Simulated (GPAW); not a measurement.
PbI2 (P-3m1), treated twice.

Symmetry: P-3m1, No. 164, trigonal system. The conventional cell has a = 4.555 Å, b = 4.555 Å, c = 6.977 Å, α = 90.00°, β = 90.00°, γ = 120.00°. Nearest to Pb lie 6 I at 3.21 Å. Nearest to I lie 3 Pb at 3.21 Å. Farther neighbours and most contacts between anions are not listed.

```
Pb I
1.0
     4.55500    0.00000    0.00000
    -2.27750    3.94475    0.00000
     0.00000    0.00000    6.97700
Pb I
1 2
Direct
  0.00000 0.00000 0.00000
  0.33333 0.66667 0.26500
  0.66667 0.33333 0.73500
```

The cell and positions come from the Crystallography Open Database and are kept as given unless a step says otherwise. Spin-orbit coupling is left out unless a run names it.

The first (GPAW, G0W0 on PBE, PAW, 3×3×2 mesh, 196 bands, screening to 78 eV, Godby-Needs plasmon pole) moved the gap on the mesh from 2.20 eV to 2.97 eV.

Question: What gap does the second give (GPAW, G0W0 on PBE, extrapolated in the cutoff, PAW, 3×3×2 mesh, screening to 130 eV, Godby-Needs plasmon pole)?

3.17 eV, that is +0.20 eV from the first. 

These stock PAW sets were not made for GW; the filled d or f shell of I lies in the frozen core, which bears on start and correction.

In the G0W0, extrapolated in the cutoff run levels were corrected at 2 k points alone, so a gap called «on the mesh» is the least over those, and an edge elsewhere would be missed.

Measured cost of this study's runs, whether or not they are used above (GPAW, PBE, PbI2, 3 atoms, cutoff 450 eV), all on 4 MPI ranks of Arm Neoverse V1, shared host:

| run | k-mesh | bands | screening cutoff | frequencies | wall time |
| --- | --- | --- | --- | --- | --- |
| SCF | 6×6×4 | – | – | – | 9.5 s |
| states at fixed density | 3×3×2 | 431 | – | – | 45 s |
| G0W0 | 3×3×2 | 196 | 78 eV | plasmon pole | 33 s |
| G0W0 | 3×3×2 | – | 130 eV | plasmon pole | 3.8 min |

Each time is that of one step. Some steps read the files of earlier runs, which need not all be listed here.

[Paths, hosts, dates, memory and timing lines, banners, echoed tables and standing remarks are left out of the program output.]

[Logs are printed without paths, hosts, clocks, repeated set-up lines and the standing remarks that a program may print on its own settings, such as how far it seeks lower states.]

[Runs of the session that timed out or met a known fault of the program may be left out.]

[Hosts, paths, dates, database ids (printed as entryN), source tags and the programs' standing remarks are cut or masked in the printed files.]
